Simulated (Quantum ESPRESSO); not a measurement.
Computed results, one entry a study. Some values are withheld and marked by numbers in brackets.

### MgCr2O4: exchange couplings by hand from total energies

It takes space group I4_1/amd (No. 141, tetragonal). Conventional cell: a = 5.892 Å, b = 5.892 Å, c = 8.317 Å, α = 90.00°, β = 90.00°, γ = 90.00°. Nearest to Mg lie 4 O at 1.93 Å. Nearest to Cr lie 6 O at 2.01 Å. Nearest to O lie 1 Mg at 1.93 Å and 3 Cr at 2.01 Å. Farther neighbours and most contacts between anions are not listed.

- method: PBE with U = 3.5 eV on Cr d (ortho-atomic projectors); plane waves with GBRV 1.5 PBE potentials, no spin-orbit coupling
- program: Quantum ESPRESSO 7.5
- settings of one run: GBRV 1.5 PBE, cutoff 544.23 eV, 8×8×8 k-mesh, 86 bands, fermi-dirac occupations, smearing width 0.1 eV, collinear spin, SCF threshold 2.80e-8, Hubbard form dudarev, Hubbard projectors ortho-atomic, mesh matched on, starting moments on Cr, summing to 12 μB
- cost: 3 runs, 21 min in all on 8 MPI ranks of Arm Neoverse V1, shared host (the runs of this entry)
- notes: A computed site moment is spin alone and hangs on the region that is counted: the program’s spheres do not touch and miss the tail of the moment. Measured moments hold any orbital part as well, and belong to the order of the sample, which need not be the order of this run.
- effective J1 (Cr–Cr at 2.94 Å): -3.32 meV
- largest miss on the orders left out: [1]

Q: Give the missing entries.

[1] largest miss on the orders left out (MgCr2O4): 0.28 meV. The model misses the order left out by 0.28 meV, 1.1 % of the largest energy difference, so it holds on this test.

[Hosts, paths, dates, database ids (printed as entryN), source tags and the programs' standing remarks are cut or masked in the printed files.]

[Where a cell is said to come from a database of computed structures, the database is the Materials Project.]
